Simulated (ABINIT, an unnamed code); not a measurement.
# BAs (P6_3mc): G0W0 with ABINIT, start to end

Wanted: ground state, empty states, screening and self-energy for BAs (P6_3mc).

Method: LDA and many-body steps on it, plane waves, in ABINIT 10.8.3.

Report form: the programs' logs are mostly left out.

## Step 1: The starting structure

The structure is hexagonal, space group P6_3mc (No. 186). Conventional cell: a = 3.391 Å, b = 3.391 Å, c = 5.610 Å, α = 90.00°, β = 90.00°, γ = 120.00°. Nearest to B lie 4 As at 2.08 to 2.10 Å. Nearest to As lie 4 B at 2.08 to 2.10 Å. Farther neighbours are not listed.

The cell and positions are those that the Materials Project relaxed with its own functionals (PBE, PBE+U or r2SCAN), kept fixed. This is not the form that BAs usually takes at ambient conditions.

## Step 2: Ground state

This step: ABINIT 10.8.3; DFT, LDA, plane waves, norm-conserving pseudopotentials.

The ground-state density comes first.

File run.abi:

```
acell 3*1.0 Angstrom
rprim 
  3.390934005812 -0.000000000003 0.000000000000
  -1.695467002904 2.936634991591 0.000000000000
  0.000000000000 0.000000000000 5.609546000000
ntypat 2
znucl 5 33
natom 4
typat 1 1 2 2
xred 
  0.333333333333 0.666666666667 0.374676000000
  0.666666666667 0.333333333333 0.874676000000
  0.333333333333 0.666666666667 0.000323000000
  0.666666666667 0.333333333333 0.500323000000
pp_dirpath "pseudos"
pseudos "B.upf, As.upf"
ecut 44
ngkpt 6 6 4
nshiftk 1
shiftk 0 0 0
kptopt 1
chksymbreak 0
nband 32
occopt 1
tolvrs 1e-10
nstep 60
prtwf 0
optforces 0
optstress 0
indata_prefix "in"
outdata_prefix "out"
tmpdata_prefix "tmp"
```

On the command line:

```console
> OMP_NUM_THREADS=1 mpirun -n 4 abinit run.abi > log
```

The job ended after 34 s (4 MPI ranks of Arm Neoverse V2, shared host; peak memory 0.37 GiB).

This step gave:

* total energy: -16940.4859 eV
* gap: 1.102 eV
* k of the valence top: 0, 0, 0
* k of the conduction bottom: 0.5, 0, 0
* least direct gap: 2.029 eV

The gap is indirect, with the least direct gap 0.93 eV higher.

## Step 3: Bands along the symmetry lines

Levels along a band path, at the cheap level, show where the edges lie and whether the meshes to come will hold them.

File run.abi:

```
acell 3*1.0 Angstrom
rprim 
  3.390934005812 -0.000000000003 0.000000000000
  -1.695467002904 2.936634991591 0.000000000000
  0.000000000000 0.000000000000 5.609546000000
ntypat 2
znucl 5 33
natom 4
typat 1 1 2 2
xred 
  0.333333333333 0.666666666667 0.374676000000
  0.666666666667 0.333333333333 0.874676000000
  0.333333333333 0.666666666667 0.000323000000
  0.666666666667 0.333333333333 0.500323000000
pp_dirpath "pseudos"
pseudos "B.upf, As.upf"
ecut 44
iscf -2
irdden 1
kptopt 0
nkpt 75
kpt 
  0.00000000 0.00000000 0.00000000
  0.06250000 0.00000000 0.00000000
  0.12500000 0.00000000 0.00000000
  0.18750000 0.00000000 0.00000000
  0.25000000 0.00000000 0.00000000
  0.31250000 0.00000000 0.00000000
  0.37500000 0.00000000 0.00000000
  0.43750000 0.00000000 0.00000000
  0.50000000 0.00000000 0.00000000
  0.47916667 0.04166667 0.00000000
  0.45833333 0.08333333 0.00000000
  0.43750000 0.12500000 0.00000000
  0.41666666 0.16666666 0.00000000
  0.39583333 0.20833333 0.00000000
  0.37500000 0.25000000 0.00000000
  0.35416666 0.29166666 0.00000000
  0.33333333 0.33333333 0.00000000
  0.29166666 0.29166666 0.00000000
  0.25000000 0.25000000 0.00000000
  0.20833333 0.20833333 0.00000000
  0.16666666 0.16666666 0.00000000
  0.12500000 0.12500000 0.00000000
  0.08333333 0.08333333 0.00000000
  0.04166667 0.04166667 0.00000000
  0.00000000 0.00000000 0.00000000
  0.00000000 0.00000000 0.06250000
  0.00000000 0.00000000 0.12500000
  0.00000000 0.00000000 0.18750000
  0.00000000 0.00000000 0.25000000
  0.00000000 0.00000000 0.31250000
  0.00000000 0.00000000 0.37500000
  0.00000000 0.00000000 0.43750000
  0.00000000 0.00000000 0.50000000
  0.06250000 0.00000000 0.50000000
  0.12500000 0.00000000 0.50000000
  0.18750000 0.00000000 0.50000000
  0.25000000 0.00000000 0.50000000
  0.31250000 0.00000000 0.50000000
  0.37500000 0.00000000 0.50000000
  0.43750000 0.00000000 0.50000000
  0.50000000 0.00000000 0.50000000
  0.47916667 0.04166667 0.50000000
  0.45833333 0.08333333 0.50000000
  0.43750000 0.12500000 0.50000000
  0.41666666 0.16666666 0.50000000
  0.39583333 0.20833333 0.50000000
  0.37500000 0.25000000 0.50000000
  0.35416666 0.29166666 0.50000000
  0.33333333 0.33333333 0.50000000
  0.29166666 0.29166666 0.50000000
  0.25000000 0.25000000 0.50000000
  0.20833333 0.20833333 0.50000000
  0.16666666 0.16666666 0.50000000
  0.12500000 0.12500000 0.50000000
  0.08333333 0.08333333 0.50000000
  0.04166667 0.04166667 0.50000000
  0.00000000 0.00000000 0.50000000
  0.50000000 0.00000000 0.50000000
  0.50000000 0.00000000 0.43750000
  0.50000000 0.00000000 0.37500000
  0.50000000 0.00000000 0.31250000
  0.50000000 0.00000000 0.25000000
  0.50000000 0.00000000 0.18750000
  0.50000000 0.00000000 0.12500000
  0.50000000 0.00000000 0.06250000
  0.50000000 0.00000000 0.00000000
  0.33333333 0.33333333 0.50000000
  0.33333333 0.33333333 0.43750000
  0.33333333 0.33333333 0.37500000
  0.33333333 0.33333333 0.31250000
  0.33333333 0.33333333 0.25000000
  0.33333333 0.33333333 0.18750000
  0.33333333 0.33333333 0.12500000
  0.33333333 0.33333333 0.06250000
  0.33333333 0.33333333 0.00000000
istwfk *1
nband 33
nbdbuf 2
tolwfr 1e-08
nstep 40
prtwf 0
prtvol 0
indata_prefix "in"
outdata_prefix "out"
tmpdata_prefix "tmp"
```

Wall time 52 s (4 MPI ranks); peak memory 0.47 GiB.

This step gave:

```yaml
gap: 1.102 eV
k_of_the_valence_top: 0, 0, 0
k_of_the_conduction_bottom: 0.5, 0, 0
least_direct_gap: 2.029 eV
```

The gap is 1.102 eV, as in the run before at this level.

The electronic bands at the labelled points (eV, zero at the top of the highest filled band):

```
    point  band 23  band 24  band 25  band 26  band 27  band 28  band 29  band 30
        Γ    -2.03    -0.35     0.00     0.00     2.03     2.71     2.71     3.03
  halfway    -3.72    -3.31    -1.76    -1.20     1.69     3.81     4.23     4.26
        M    -6.01    -4.13    -3.87    -2.00     1.10     3.59     4.12     4.57
  halfway    -6.06    -5.18    -4.00    -3.34     2.24     3.28     5.19     5.95
        K    -6.90    -4.67    -4.67    -4.44     1.38     5.92     5.92     7.32
  halfway    -4.59    -3.98    -2.12    -1.98     3.02     3.43     4.18     4.60
        Γ    -2.03    -0.35     0.00     0.00     2.03     2.71     2.71     3.03
  halfway    -1.82    -1.82    -0.45    -0.45     2.21     3.18     3.18     3.32
        A    -1.23    -1.23    -1.23    -1.23     2.72     2.72     4.12     4.12
  halfway    -3.77    -3.77    -2.46    -2.46     2.31     2.31     4.88     4.88
        L    -3.27    -3.27    -3.23    -3.23     1.68     1.68     2.78     2.78
  halfway    -4.85    -4.85    -2.90    -2.90     2.45     2.45     4.20     4.20
        H    -5.95    -5.95    -2.74    -2.74     2.67     2.67     4.85     4.85
  halfway    -3.69    -3.69    -3.41    -3.41     3.39     3.39     4.68     4.68
        A    -1.23    -1.23    -1.23    -1.23     2.72     2.72     4.12     4.12
jump to L    -3.27    -3.27    -3.23    -3.23     1.68     1.68     2.78     2.78
  halfway    -4.94    -3.90    -3.13    -2.45     1.33     2.08     3.63     4.80
        M    -6.01    -4.13    -3.87    -2.00     1.10     3.59     4.12     4.57
jump to H    -5.95    -5.95    -2.74    -2.74     2.67     2.67     4.85     4.85
  halfway    -6.65    -4.99    -3.71    -3.71     2.45     4.13     4.13     7.06
        K    -6.90    -4.67    -4.67    -4.44     1.38     5.92     5.92     7.32
```

## Step 4: Empty states on the mesh, 3×3×2 mesh, 210 bands

The sums over transitions need many empty states on a uniform mesh; this step solves for them.

File run.abi:

```
acell 3*1.0 Angstrom
rprim 
  3.390934005812 -0.000000000003 0.000000000000
  -1.695467002904 2.936634991591 0.000000000000
  0.000000000000 0.000000000000 5.609546000000
ntypat 2
znucl 5 33
natom 4
typat 1 1 2 2
xred 
  0.333333333333 0.666666666667 0.374676000000
  0.666666666667 0.333333333333 0.874676000000
  0.333333333333 0.666666666667 0.000323000000
  0.666666666667 0.333333333333 0.500323000000
pp_dirpath "pseudos"
pseudos "B.upf, As.upf"
ecut 44
ngkpt 3 3 2
nshiftk 1
shiftk 0 0 0
kptopt 1
chksymbreak 0
iscf -2
irdden 1
istwfk *1
nband 210
nbdbuf 18
tolwfr 1e-09
nstep 60
prtvol 0
indata_prefix "in"
outdata_prefix "out"
tmpdata_prefix "tmp"
```

It took 79 s on 4 MPI ranks; peak memory 0.41 GiB.

Numbers from this step:

```yaml
gap: 1.377 eV
k_of_the_valence_top: 0, 0, 0
k_of_the_conduction_bottom: 0.3333, 0.3333, 0
least_direct_gap: 2.029 eV
k_points_computed: 6
lowest_point_of_the_top_converged_band_above_the_valence_top: 104.9747 eV
```

On this mesh the gap is 1.377 eV. The earlier step found 1.102 eV, so this mesh misses an edge.

## Step 5: Screening, 3×3×2 mesh, 192 bands, screening to 217.7 eV

The RPA dielectric matrix is built and inverted for each q.

This step: RPA screening on LDA, plane waves, norm-conserving pseudopotentials.

run.abi, as its differences from that of step 4:

```diff
@@ -22,10 +22,11 @@
 chksymbreak 0
-iscf -2
-irdden 1
 istwfk *1
-nband 210
-nbdbuf 18
-tolwfr 1e-09
-nstep 60
-prtvol 0
+occopt 1
+irdwfk 1
+optdriver 3
+nband 192
+ecuteps 8
+inclvkb 2
+awtr 1
+symchi 1
 indata_prefix "in"
```

Wall time 47 s (4 MPI ranks); peak memory 1.2 GiB; 3.1 min of CPU time.

This step gave:

```
ε∞ with local fields, on this mesh, along the program's q direction : 14.11
the same without local fields                                       : 15.65
plasma frequency                                                    : 35.83 eV
plane waves in the screening matrix                                 : 391
```

Local fields lower ε∞ by 10 %. On a Γ-centred mesh this coarse the value itself is usually too large, while a short band sum pulls it down.

## Step 6: Self-energy, 3×3×2 mesh, 192 bands, screening to 217.7 eV

The self-energy is evaluated for the states that the input lists, and the levels follow from it, in one-shot runs by the linearised quasiparticle equation.

This step: G0W0 on LDA, plane waves, norm-conserving pseudopotentials.

run.abi, as its differences from that of step 5:

```diff
@@ -25,8 +25,17 @@
 irdwfk 1
-optdriver 3
+optdriver 4
 nband 192
+gwcalctyp 0
+ecutsigx 44
+symsigma 1
+nkptgw 2
+kptgw 
+  0.0000000000 0.0000000000 0.0000000000
+  0.3333333333 0.3333333333 0.0000000000
+bdgw 
+  25 29
+  24 29
 ecuteps 8
-inclvkb 2
-awtr 1
-symchi 1
+irdscr 1
+ppmodel 1
 indata_prefix "in"
```

Elapsed: 24 s, on 4 MPI ranks; peak memory 1.2 GiB; 97 s of CPU time.

This step gave:

```
G0W0 gap on the points computed              : 1.96 eV
starting gap on the mesh                     : 1.377 eV
k of the valence top                         : 0, 0, 0
k of the conduction bottom                   : 0.3333, 0.3333, 0
Z at the valence top                         : 0.806
Z at the conduction bottom                   : 0.824
least direct G0W0 gap on the computed points : 2.714 eV
```

The gap on the mesh goes from 1.38 eV to 1.96 eV, a correction of +0.58 eV. The start differs from the 1.10 eV found before because the two sample other k points.

Limits: finite bands, cutoff and mesh; no spin-orbit coupling; coarse k mesh. v1 is the top filled band, c1 the lowest empty one. The levels before and after the correction (eV, zero at the valence-band top of each column):

```
           conduction bottom  valence top
Kohn-Sham               1.38         0.00
     G0W0               1.96         0.00
```

```
                           level  energy (eV)
Kohn-Sham                Γ v2-v1        0.000
Kohn-Sham                   Γ c1        2.029
Kohn-Sham                Γ c2-c3        2.714
Kohn-Sham  (0.333 0.333 0) v3-v2       -4.672
Kohn-Sham     (0.333 0.333 0) v1       -4.436
Kohn-Sham     (0.333 0.333 0) c1        1.377
Kohn-Sham  (0.333 0.333 0) c2-c3        5.921
     G0W0                Γ v2-v1        0.000
     G0W0                   Γ c1        2.714
     G0W0                Γ c2-c3        3.574
     G0W0  (0.333 0.333 0) v3-v2       -4.832
     G0W0     (0.333 0.333 0) v1       -4.614
     G0W0     (0.333 0.333 0) c1        1.960
     G0W0  (0.333 0.333 0) c2-c3        6.788
```

## Step 7: Where the time went

Times are wall times on 4 MPI ranks of Arm Neoverse V2, shared host, good to a factor of about two.

```
                          step  time  share  memory (GiB)
                  ground state  34 s   14 %          0.37
bands along the symmetry lines  52 s   22 %          0.47
      empty states on the mesh  79 s   33 %          0.41
                     screening  47 s   20 %           1.2
                   self-energy  24 s   10 %           1.2
```

## Step 8: Outcome

```yaml
lda_gap: 1.10 eV, indirect
g0w0_gap_on_the_mesh: 1.96 eV
g0w0_gap_over_the_zone_rigid_shift: 1.68 eV
gw_settings: 3×3×2 mesh, 192 bands, screening to 217.7 eV, Godby-Needs plasmon pole
known_limits: not at the basis limit; no spin-orbit coupling; coarse k mesh
```

G0W0 moves the gap on the mesh from 1.38 eV to 1.96 eV (+0.58 eV), with Z of 0.81 and 0.82 at the edges. The mesh misses the band edges by 0.28 eV in all; a rigid shift gives 1.68 eV for the zone. Local fields lower the RPA ε∞ on this mesh from 15.65 to 14.11; a Γ-centred mesh this coarse tends to raise both, most where the direct gap is narrow, while a short band sum lowers them. Only 2 of the mesh's irreducible points were corrected, so a valley elsewhere could overtake. The dearest step here is «empty states on the mesh». Bands and cutoff are finite, so the gap is not at the basis limit. The miss can reach some tenths of an eV and take either sign; the mesh is an error of its own. In the G0W0 run levels were corrected at 2 k points alone, so a gap called «on the mesh» is the least over those, and an edge elsewhere would be missed. A denser mesh or path gives a starting gap of 1.10 eV: the GW mesh misses a band edge, so its gaps are not the fundamental one. The 3×3×2 mesh is coarse for this cell, which bears on the long-range parts of exchange and screening. The many-body steps are scalar-relativistic: spin-orbit coupling is not in them.

[Paths, hosts, dates, memory and timing lines, banners, echoed tables and standing remarks are left out of the program output.]

[Logs are printed without paths, hosts, clocks, repeated set-up lines and the standing remarks that a program may print on its own settings, such as how far it seeks lower states.]

[Runs of the session that timed out or met a known fault of the program may be left out.]

[Hosts, paths, dates, database ids (printed as entryN), source tags and the programs' standing remarks are cut or masked in the printed files.]

[G0W0 gaps are taken among the corrected bands and points alone; a level outside them can change the order at an edge.]

[Where the unnamed code stands beside ABINIT at settings called matched, ABINIT's density can come from a denser mesh and the files from another edition; pairs whose starting gaps differed by over 0.03 eV were left out, so agreement reads better than it is.]
